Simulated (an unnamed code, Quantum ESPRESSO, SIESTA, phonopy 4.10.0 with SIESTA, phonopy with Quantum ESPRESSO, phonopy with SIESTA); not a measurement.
# Li2O (Fm-3m once relaxed): what a setting does to phonons from forces, part 3 of 3

Wanted: convergence of finite-displacement phonons of Li2O (Fm-3m once relaxed).

Quantum ESPRESSO 7.5; DFT LDA, scalar-relativistic, plane waves, JTH PAW pseudopotentials (first level; the others are named where they enter).

So far, highest optical zone-centre mode (no LO-TO term) (cm⁻¹): step 5 (from forces to phonons, Quantum ESPRESSO LDA (own cell)) 561; step 7 (from forces to phonons, smearing 0.1 eV) 629; step 10 (from forces to phonons, smearing 0.02 eV) 629; step 13 (from forces to phonons, smearing 0.05 eV) 629; step 16 (force constants by phonopy, smearing 0.2 eV) 629.

**18. Displaced cells, smearing 0.4 eV**

Level of this step: DFT LDA, numerical atomic orbitals (DZ), PseudoDojo norm-conserving pseudopotentials converted to PSML (SIESTA).

The input, forces.py:

```python
import os
import numpy as np
from ase.io import read, write
from ase.units import Rydberg
from ase.calculators.siesta import Siesta
from ase.calculators.siesta.parameters import Species
from glob import glob

def calculator(label):
    return Siesta(label='siesta', directory=label, command='mpirun -n 4 siesta < PREFIX.fdf > PREFIX.out', xc='PW92', basis_set='DZ',
                  energy_shift=0.002 * Rydberg, mesh_cutoff=800 * Rydberg, spin='non-polarized', pseudo_path=os.path.abspath('pseudo'), symlink_pseudos=True,
                  species=[Species(symbol=e, basis_set='DZ', pseudopotential=e + '.psml') for e in ['Li', 'O']],
                  fdf_arguments={'kgrid.MonkhorstPack': ['8 0 0 0.0', '0 8 0 0.0', '0 0 8 0.0'], 'SCF.DM.Tolerance': 1e-6, 'MaxSCFIterations': 200, 'SCF.MustConverge': True,
                                 'ElectronicTemperature': '0.4 eV', 'SCF.Mixer.Weight': 0.2, 'SCF.Mixer.History': 8, 'Diag.ParallelOverK': True, 'PAO.Polarization.NonPerturbative': True,
                                 'Grid.CellSampling': ['0.5 0.5 0.0', '0.5 0.0 0.5', '0.0 0.5 0.5']})

forces = []
for name in sorted(glob('POSCAR-*')):
    atoms = read(name, format='vasp')
    atoms.calc = calculator(name.replace('POSCAR', 'disp'))
    forces.append(atoms.get_forces())
    print(name, 'energy', round(atoms.get_potential_energy(), 6), 'eV  largest force', round(float(abs(forces[-1]).max()), 5), 'eV/A', flush=True)
np.save('forces.npy', np.array(forces))
```

The input, POSCAR:

```
Li O 
 1.0000000000000000
     1.5940364878462281    0.9203173953561046    2.6030506844009720
    -1.5940364878462279    0.9203173953561049    2.6030506844009720
     0.0000000000000000   -1.8406347907122094    2.6030506844009715
 Li  O  
   2   1
Direct
  0.2500000000000000  0.2500000000000000  0.2499999999999999
  0.7500000000000000  0.7500000000000000  0.7499999999999999
  0.0000000000000000 -0.0000000000000000 -0.0000000000000000
```

The input, displace.py:

```python
import phonopy
from phonopy.interface.calculator import read_crystal_structure, write_supercells_with_displacements

cell, info = read_crystal_structure('POSCAR', interface_mode='vasp')
ph = phonopy.Phonopy(cell, supercell_matrix=[1, 1, 1], primitive_matrix='P')
ph.generate_displacements(distance=0.02)
write_supercells_with_displacements('vasp', ph.supercell, ph.supercells_with_displacements)
ph.save('phonopy_disp.yaml')
print(len(ph.supercells_with_displacements), 'displaced supercells of', len(ph.supercell), 'atoms')
```

Started as:

```sh
> python displace.py
> python forces.py
```

Output:

```text
POSCAR-001 energy -839.154682 eV  largest force 0.11153 eV/A
POSCAR-002 energy -839.154556 eV  largest force 0.1238 eV/A
```

The largest force components lie between 0.11 and 0.12 eV/Å.

**19. Force constants by phonopy, smearing 0.4 eV**

The input, phonons.py:

```python
import numpy as np
import phonopy

ph = phonopy.load('phonopy_disp.yaml', produce_fc=False, is_nac=False)
f = np.load('forces.npy')
ph.forces = f - f.mean(axis=1, keepdims=True)
ph.produce_force_constants()
ph.symmetrize_force_constants()
ph.run_qpoints([[0, 0, 0]])
print('THz', np.round(ph.qpoints.frequencies[0], 3))
ph.set_irreps([0, 0, 0], degeneracy_tolerance=0.05)
ph.show_irreps()
```

Started as:

```sh
> python phonons.py
```

Output:

```text
THz [ 0.     0.     0.    15.789 15.789 15.789 18.845 18.845 18.845]

-------------------------------
  Irreducible representations
-------------------------------
q-point: [0. 0. 0.]
Point group: m-3m
Point group at q-point: m-3m

Original rotation matrices:

     1         2         3         4         5         6
 --------  --------  --------  --------  --------  --------
  1  0  0  -1  0  0   0 -1  0   0  1  0   0  0  1   0  0 -1
  0  1  0   0 -1  0   0  0 -1   0  0  1  -1 -1 -1   1  1  1
  0  0  1   0  0 -1   1  1  1  -1 -1 -1   1  0  0  -1  0  0

     7         8         9        10        11        12
 --------  --------  --------  --------  --------  --------
[...]
13        14        15        16        17        18
 --------  --------  --------  --------  --------  --------
[...]
37        38        39        40        41        42
[...]
43        44        45        46        47        48
[...]
Transformation matrix:

 0.000 -0.500 -0.500
 0.500  0.500  0.000
 0.500  0.000  0.500

[...]
C4        S4       C4^2       sgh       C2        sgd
[...]
C4^2       sgh       C2        sgd       C3        S6
[...]
C2        sgd       C3        S6        C4        S4
[...]
C3        S6        C2        sgd       C3        S6
[...]
C4        S4        C3        S6        C4        S4
[...]
C3        S6        C2        sgd       C3        S6
 --------  --------  --------  --------  --------  --------
[...]
C2        sgd       C3        S6        C4        S4
 --------  --------  --------  --------  --------  --------
[...]
0  0 -1   0  0  1   0  0 -1   0  0  1   0  0 -1   0  0  1
  0 -1  0   0  1  0  -1  0  0   1  0  0   0  1  0   0 -1  0

Character table:

  1 (  -0.000): T1u
    ( 3,   0.0) ( 3, 180.0) ( 1,   0.0) ( 1, 180.0) ( 1, 180.0) ( 1,   0.0)
    ( 1,   0.0) ( 1, 180.0) ( 1, 180.0) ( 1,   0.0) ( 1, 180.0) ( 1,   0.0)
    ( 1, 180.0) ( 1,   0.0) ( 1, 180.0) ( 1,   0.0) ( 0,   0.0) ( 0,   0.0)
[...]
4 (  15.789): T1u
[...]
7 (  18.845): T2g
[...]
( 0,   0.0) ( 0,   0.0) ( 1,   0.0) ( 1,   0.0) ( 0,   0.0) ( 0,   0.0)
    ( 1,   0.0) ( 1,   0.0) ( 0,   0.0) ( 0,   0.0) ( 1, 180.0) ( 1, 180.0)
```

The highest optical mode goes from 561 cm⁻¹ in the first run to 629 cm⁻¹ in the same cell.

**20. The two compared: Quantum ESPRESSO LDA JTH PAW 50 (own cell) and SIESTA LDA DZ, width 0.4 eV**

Numbers from this step:

```yaml
root_mean_square_difference: 57.69 cm⁻¹
largest_difference: 67.76 cm⁻¹
```

Optical modes, paired by symmetry label. Frequencies side by side, by row:

| q (reciprocal lattice) | mode | Quantum ESPRESSO LDA JTH PAW 50 (own cell) (cm⁻¹) | SIESTA LDA DZ, width 0.4 eV (cm⁻¹) |
| --- | --- | --- | --- |
| 0 0 0 | 4 | 481.2 | 526.7 |
| 0 0 0 | 5 | 481.2 | 526.7 |
| 0 0 0 | 6 | 481.2 | 526.7 |
| 0 0 0 | 7 | 560.8 | 628.6 |
| 0 0 0 | 8 | 560.8 | 628.6 |
| 0 0 0 | 9 | 560.8 | 628.6 |

The largest difference on the solved modes is 67.8 cm⁻¹, 12 % of the first level's highest frequency, on a mode that goes from 561 to 629 cm⁻¹.

**21. All levels side by side**

Results are set side by side.

Optical modes at the zone centre, no LO-TO term. Levels:

| level | volume (Å³/atom) | highest (cm⁻¹) | median (cm⁻¹) | lowest optical (cm⁻¹) | imaginary modes |
| --- | --- | --- | --- | --- | --- |
| Quantum ESPRESSO LDA JTH PAW 50 (own cell) | 7.637 | 560.8 | 521 | 481.2 | 0 |
| SIESTA LDA DZ, width 0.1 eV | 7.637 | 628.6 | 577.6 | 526.7 | 0 |
| SIESTA LDA DZ, width 0.02 eV | 7.637 | 628.6 | 577.6 | 526.7 | 0 |
| SIESTA LDA DZ, width 0.05 eV | 7.637 | 628.6 | 577.6 | 526.7 | 0 |
| SIESTA LDA DZ, width 0.2 eV | 7.637 | 628.6 | 577.6 | 526.7 | 0 |
| SIESTA LDA DZ, width 0.4 eV | 7.637 | 628.6 | 577.6 | 526.7 | 0 |

The highest mode spans 560.8 to 628.6 cm⁻¹ over the rows.

**22. Results**

```yaml
space_group_after_relaxation: Fm-3m
highest_and_lowest_optical_mode_quantum_espresso_lda_jth_paw_50_own_cell: 561 and 481 cm⁻¹
highest_and_lowest_optical_mode_siesta_lda_dz_width_0p1_ev: 629 and 527 cm⁻¹
highest_and_lowest_optical_mode_siesta_lda_dz_width_0p02_ev: 629 and 527 cm⁻¹
highest_and_lowest_optical_mode_siesta_lda_dz_width_0p05_ev: 629 and 527 cm⁻¹
highest_and_lowest_optical_mode_siesta_lda_dz_width_0p2_ev: 629 and 527 cm⁻¹
highest_and_lowest_optical_mode_siesta_lda_dz_width_0p4_ev: 629 and 527 cm⁻¹
highest_optical_zone_centre_mode_no_lo_to_term_first_level: 560.8 cm⁻¹
```

**Reading.** Beside width 0.1 eV, width 0.02 eV, width 0.05 eV, width 0.2 eV and width 0.4 eV hold all modes within the tolerance of 6 cm⁻¹, so every setting tried is enough at that level. Against the plane-wave reference width 0.1 eV misses by 10 % of its highest frequency (root mean square), an offset that the series doesn't resolve (program, basis, potentials). With Quantum ESPRESSO LDA the optical modes of Li2O at the zone centre run from 481 to 561 cm⁻¹, so it is stable at Γ. Without the LO-TO term the highest polar mode is the transverse one. No row of the table has an imaginary mode at the zone centre; other wavevectors were not solved. All members share one cell. These are harmonic frequencies at zero temperature: anharmonic shifts and linewidths and thermal expansion are left out. The unnamed code's run uses PAW files made for PBE under another functional.

[Host names and launcher messages were left out of these logs when they were recorded.]

[Logs are printed without paths, hosts, clocks, repeated set-up lines and the standing remarks that a program may print on its own settings, such as how far it seeks lower states.]

[Hosts, paths, dates, database ids (printed as entryN), source tags and the programs' standing remarks are cut or masked in the printed files.]
